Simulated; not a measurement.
**Collinear magnetic orders of CuF2**

Wanted: the moments of CuF2 and the energy of each order that was tried.

Main program and level: unnamed code; PBEsol with U = 4.8 eV on Cu d; plane-wave spin-polarised DFT, collinear, default PAW files, self-consistent single point.

Most raw output is cut from this account.

In doubt: couplings from runs with rigid moments are approximate, which bears on exchange couplings and what follows from them.

### Step 1. The structure

The structure is tetragonal, space group I4/mmm (No. 139). The conventional cell has a = 3.733 Å, b = 3.733 Å, c = 11.934 Å, α = 90.00°, β = 90.00°, γ = 90.00°. Nearest to Cu lie 4 F at 1.87 Å. Nearest to F lie 2 Cu at 1.87 Å. Farther neighbours and most contacts between anions are not listed.

### Step 2. Order 1, typed as ferro +

The first start has every moment pointing the same way.

input.yaml

```yaml
crystal:
  lattice:
    - [-1.866399, 1.866399, 5.966931]
    - [1.866399, -1.866399, 5.966931]
    - [1.866399, 1.866399, -5.966931]
  atoms:
    - { symbol: Cu, position: [0.0, 0.0, 0.0], spin: 1.0 }
    - { symbol: F, position: [0.5, 0.0, 0.5] }
    - { symbol: F, position: [0.0, 0.5, 0.5] }
magnetization:
  spin_polarized: true
kpoints:
  mp_grid: { grid: [12, 12, 12] }
hamiltonian:
  xc: pbesol
  hubbard: { sites: [{ species: Cu, l: d, u_eff: 4.8 }] }
scf:
  occupations: { method: fermi_dirac, width: 0.1 }
checkpoint:
  write: ground.run
  compress: false
  write_wavefunctions: false
  write_every: 100000
```

Command:

```sh
dft run input.yaml --threads 2 --pin off --max-ram 5120MiB --backend cpu --events-out ev --progress --plain --runs-dir out
```

It took 29 s on 2 threads of Arm Neoverse V1, shared host; peak memory 0.7 GiB.

Site moment by atom:

```tsv
atom	site moment (μB)
Cu1	0.774
F2	0.092
F3	0.092
```

The run ends ferromagnetic, with moments up to 0.774 μB.

### Step 3. Run 2 (antiferro q=(0,1/2,0) +−)

Wavevectors q are in fractions of the reciprocal vectors of the first cell as typed.

Opposed moments come next; the k mesh has the same density, so that energies compare.

To compare like with like, the orbital state of the lowest run so far is carried over.

This order needs a doubled cell of 6 atoms.

input.yaml

```yaml
crystal:
  lattice:
    - [-1.866399, 1.866399, 5.966931]
    - [3.732798, -3.732798, 11.933862]
    - [1.866399, 1.866399, -5.966931]
  atoms:
    - { symbol: Cu, position: [0.0, 0.0, 0.0], spin: 1.0 }
    - { symbol: Cu, position: [0.0, 0.5, 0.0], spin: -1.0 }
    - { symbol: F, position: [0.5, 0.0, 0.5] }
    - { symbol: F, position: [0.5, 0.5, 0.5] }
    - { symbol: F, position: [0.0, 0.25, 0.5] }
    - { symbol: F, position: [0.0, 0.75, 0.5] }
magnetization:
  spin_polarized: true
kpoints:
  mp_grid: { grid: [12, 6, 12] }
hamiltonian:
  xc: pbesol
  hubbard:
    occupation_matrices:
      a0_more:
        matrix:
          - [0.9831, 0.0, 0.0, 0.0, 0.0]
          - [0.0, 0.9955, 0.0, 0.0, 0.0]
          - [0.0, 0.0, 0.9955, 0.0, 0.0]
          - [0.0, 0.0, 0.0, 0.9896, 0.0]
          - [0.0, 0.0, 0.0, 0.0, 0.9945]
      a0_less:
        matrix:
          - [0.9811, 0.0, 0.0, 0.0, 0.0]
          - [0.0, 0.9963, 0.0, 0.0, 0.0]
          - [0.0, 0.0, 0.9963, 0.0, 0.0]
          - [0.0, 0.0, 0.0, 0.2436, 0.0]
          - [0.0, 0.0, 0.0, 0.0, 0.995]
    sites:
      - { site: 0, l: d, u_eff: 4.8, starting_ns: [{ spin: up, occupation_matrix: a0_more }, { spin: down, occupation_matrix: a0_less }] }
      - { site: 1, l: d, u_eff: 4.8, starting_ns: [{ spin: up, occupation_matrix: a0_less }, { spin: down, occupation_matrix: a0_more }] }
scf:
  occupations: { method: fermi_dirac, width: 0.1 }
  lower_state_search: "off"
checkpoint:
  write: ground.run
  compress: false
  write_wavefunctions: false
  write_every: 100000
output:
  write_density: true
  write_potential: true
  elf: true
  volumetric_format: npy
```

Wall time 95 s (2 threads); peak memory 3.2 GiB; 3.1 min of CPU time.

Site moment by atom:

```tsv
atom	site moment (μB)
Cu1	0.737
Cu2	-0.737
F3	0.081
F4	-0.081
F5	0.000
F6	0.000
```

The run ends antiferromagnetic, with moments up to 0.737 μB, 26.2 meV an atom below the first run in free energy.

### Step 4. Run 3 (antiferro q=(0,0,1/2) +−)

The density is converged from the given moments; the state reached depends on that start.

The shells start from the occupation matrices of the lowest run so far, in the hope that the orders share one orbital state.

The cell is doubled to 6 atoms to hold this order.

This run holds the same structure in another cell (b 13.049 → 6.525 Å, c 6.525 → 13.049 Å).

input.yaml

```yaml
crystal:
  lattice:
    - [-1.866399, 1.866399, 5.966931]
    - [1.866399, -1.866399, 5.966931]
    - [3.732798, 3.732798, -11.933862]
  atoms:
    - { symbol: Cu, position: [0.0, 0.0, 0.0], spin: 1.0 }
    - { symbol: Cu, position: [0.0, 0.0, 0.5], spin: -1.0 }
    - { symbol: F, position: [0.5, 0.0, 0.25] }
    - { symbol: F, position: [0.5, 0.0, 0.75] }
    - { symbol: F, position: [0.0, 0.5, 0.25] }
    - { symbol: F, position: [0.0, 0.5, 0.75] }
magnetization:
  spin_polarized: true
kpoints:
  mp_grid: { grid: [12, 12, 6] }
hamiltonian:
  xc: pbesol
  hubbard:
    occupation_matrices:
      a0_more:
        matrix:
          - [0.9829, 0.0, 0.0, 0.0009, 0.0]
          - [0.0, 0.9956, 0.0, 0.0, 0.0]
          - [0.0, 0.0, 0.9956, 0.0, 0.0]
          - [0.0009, 0.0, 0.0, 0.9835, 0.0]
          - [0.0, 0.0, 0.0, 0.0, 0.9946]
      a0_less:
        matrix:
          - [0.9809, 0.0, 0.0, 0.0115, 0.0]
          - [0.0, 0.9964, 0.0, 0.0, 0.0]
          - [0.0, 0.0, 0.9964, 0.0, 0.0]
          - [0.0115, 0.0, 0.0, 0.2696, 0.0]
          - [0.0, 0.0, 0.0, 0.0, 0.9951]
    sites:
      - { site: 0, l: d, u_eff: 4.8, starting_ns: [{ spin: up, occupation_matrix: a0_more }, { spin: down, occupation_matrix: a0_less }] }
      - { site: 1, l: d, u_eff: 4.8, starting_ns: [{ spin: up, occupation_matrix: a0_less }, { spin: down, occupation_matrix: a0_more }] }
scf:
  occupations: { method: fermi_dirac, width: 0.1 }
  lower_state_search: "off"
checkpoint:
  write: ground.run
  compress: false
  write_wavefunctions: false
  write_every: 100000
```

Run time: 68 s. Hardware: 2 threads; peak memory 2.2 GiB.

Site moment by atom:

```tsv
atom	site moment (μB)
Cu1	0.703
Cu2	-0.703
F3	0.000
F4	0.000
F5	0.000
F6	0.000
```

The run ends antiferromagnetic, with moments up to 0.703 μB, 47.8 meV an atom below the first run in free energy.

### Step 5. Order 4, typed as antiferro q=(0,1/2,0) +−

A self-consistent run from these starting moments shows which magnetic state they lead to.

An open shell under U can end in several orbital states, so this order is run again from the occupation matrices of the lowest run so far.

input.yaml

```yaml
crystal:
  lattice:
    - [-1.866399, 1.866399, 5.966931]
    - [3.732798, -3.732798, 11.933862]
    - [1.866399, 1.866399, -5.966931]
  atoms:
    - { symbol: Cu, position: [0.0, 0.0, 0.0], spin: 1.0 }
    - { symbol: Cu, position: [0.0, 0.5, 0.0], spin: -1.0 }
    - { symbol: F, position: [0.5, 0.0, 0.5] }
    - { symbol: F, position: [0.5, 0.5, 0.5] }
    - { symbol: F, position: [0.0, 0.25, 0.5] }
    - { symbol: F, position: [0.0, 0.75, 0.5] }
magnetization:
  spin_polarized: true
kpoints:
  mp_grid: { grid: [12, 6, 12] }
hamiltonian:
  xc: pbesol
  hubbard:
    occupation_matrices:
      a0_more:
        matrix:
          - [0.9826, 0.0, 0.0, 0.0, 0.0]
          - [0.0, 0.9957, 0.0, 0.0, 0.0]
          - [0.0, 0.0, 0.9957, 0.0, 0.0]
          - [0.0, 0.0, 0.0, 0.978, 0.0]
          - [0.0, 0.0, 0.0, 0.0, 0.9947]
      a0_less:
        matrix:
          - [0.9811, 0.0, 0.0, 0.0, 0.0]
          - [0.0, 0.9965, 0.0, 0.0, 0.0]
          - [0.0, 0.0, 0.9965, 0.0, 0.0]
          - [0.0, 0.0, 0.0, 0.2935, 0.0]
          - [0.0, 0.0, 0.0, 0.0, 0.9953]
    sites:
      - { site: 0, l: d, u_eff: 4.8, starting_ns: [{ spin: up, occupation_matrix: a0_more }, { spin: down, occupation_matrix: a0_less }] }
      - { site: 1, l: d, u_eff: 4.8, starting_ns: [{ spin: up, occupation_matrix: a0_less }, { spin: down, occupation_matrix: a0_more }] }
scf:
  occupations: { method: fermi_dirac, width: 0.1 }
  lower_state_search: "off"
checkpoint:
  write: ground.run
  compress: false
  write_wavefunctions: false
  write_every: 100000
```

It took 66 s on 2 threads; peak memory 2.2 GiB.

The run ends antiferromagnetic, with moments up to 0.737 μB, 26.1 meV an atom below the first run in free energy.

It ends on the same state as the earlier run of this order.

### Step 6. Order 5, typed as ferro +

The same order again, its shells started from the orbital state of the lowest run.

Changes to input.yaml since step 5:

```diff
@@ -3,3 +3,3 @@
     - [-1.866399, 1.866399, 5.966931]
-    - [3.732798, -3.732798, 11.933862]
+    - [1.866399, -1.866399, 5.966931]
     - [1.866399, 1.866399, -5.966931]
@@ -7,7 +7,4 @@
     - { symbol: Cu, position: [0.0, 0.0, 0.0], spin: 1.0 }
-    - { symbol: Cu, position: [0.0, 0.5, 0.0], spin: -1.0 }
     - { symbol: F, position: [0.5, 0.0, 0.5] }
-    - { symbol: F, position: [0.5, 0.5, 0.5] }
-    - { symbol: F, position: [0.0, 0.25, 0.5] }
-    - { symbol: F, position: [0.0, 0.75, 0.5] }
+    - { symbol: F, position: [0.0, 0.5, 0.5] }
 magnetization:
@@ -15,3 +12,3 @@
 kpoints:
-  mp_grid: { grid: [12, 6, 12] }
+  mp_grid: { grid: [12, 12, 12] }
 hamiltonian:
@@ -36,3 +33,2 @@
       - { site: 0, l: d, u_eff: 4.8, starting_ns: [{ spin: up, occupation_matrix: a0_more }, { spin: down, occupation_matrix: a0_less }] }
-      - { site: 1, l: d, u_eff: 4.8, starting_ns: [{ spin: up, occupation_matrix: a0_less }, { spin: down, occupation_matrix: a0_more }] }
 scf:
```

The job ended after 23 s (2 threads; peak memory 0.7 GiB).

The run ends ferromagnetic, with moments up to 0.774 μB.

It ends on the same state as the earlier run of this order.

### Step 7. The states side by side

Lowest of the starts tried; no proof of the ground state. Ranking, by row:

```tsv
typed order	final state	order kept	energy over the lowest (meV an atom)	energy (meV a magnetic atom)	largest moment (μB)	net moment (μB a cell)	atoms
antiferro q=(0,0,1/2) +-	antiferromagnetic	yes	0	0	0.703	0	6
antiferro q=(0,1/2,0) +-	antiferromagnetic	yes	21.65	64.95	0.737	0	6
ferro +	ferromagnetic	yes	47.8	143.4	0.774	0.991	3
```

### Step 8. Against a Heisenberg model

Couplings from a run on the lowest state (rigid moments), the nearest shells, then any above a tenth of the largest J:

```tsv
pair	distance (Å)	mean J (meV)	range within the shell (meV)
Cu–Cu	3.73	-11.8	0
Cu–Cu	5.28	1.35	0
Cu–Cu	6.52	2.0e-5	0
Cu–Cu	7.47	-1.0e-5	0
Cu–Cu	8.35	-0.134	0
Cu–Cu	8.39	0	0
Cu–Cu	9.91	0	0
Cu–Cu	10.56	0.0350	0
```

With E = −Σ J e·e over ordered pairs, summed pair by pair out to 11.80 Å, the orders cost (meV a magnetic atom):

```tsv
typed order	self-consistent	from the couplings
antiferro q=(0,0,1/2) +-	0.0	0.0
antiferro q=(0,1/2,0) +-	65.0	59.2
ferro +	143.4	96.6
```

### Step 9. Results

```json
{"lowest state found": "antiferromagnetic (typed antiferro q=(0,0,1/2) +−)", "largest site moment in that state": "0.703 μB", "net moment a cell in that state": "0 μB", "next state": "antiferromagnetic, 65.0 meV a magnetic atom higher"}
```

In words: Of the runs that finished, the antiferromagnetic state from the start «antiferro q=(0,0,1/2) +−» lies lowest, with moments up to 0.703 μB, 65 meV a magnetic atom below the next, another antiferromagnetic state. The couplings rank the orders as the self-consistent runs do; the largest miss is 46.8 meV, on an order at 143 meV.

Caveats: Only 3 distinct end states were reached, which is no proof of the ground state: further patterns and wavevectors are not in the ranking. The cell is a computed entry of a database, at its computed volume; whether it is the phase that this substance takes at low temperature was not checked, so the results belong to this structure alone. The program's own search for lower states was off in the run that this rests on.

[Logs and program files are shortened in this print: banners, set-up blocks, solver, clock and traceback lines can be left out without a mark of their own.]

[Logs are printed without paths, hosts, clocks, repeated set-up lines and the standing remarks that a program may print on its own settings, such as how far it seeks lower states.]

[Hosts, paths, dates, database ids (printed as entryN), source tags and the programs' standing remarks are cut or masked in the printed files.]

[Where a cell is said to come from a database of computed structures, the database is the Materials Project.]
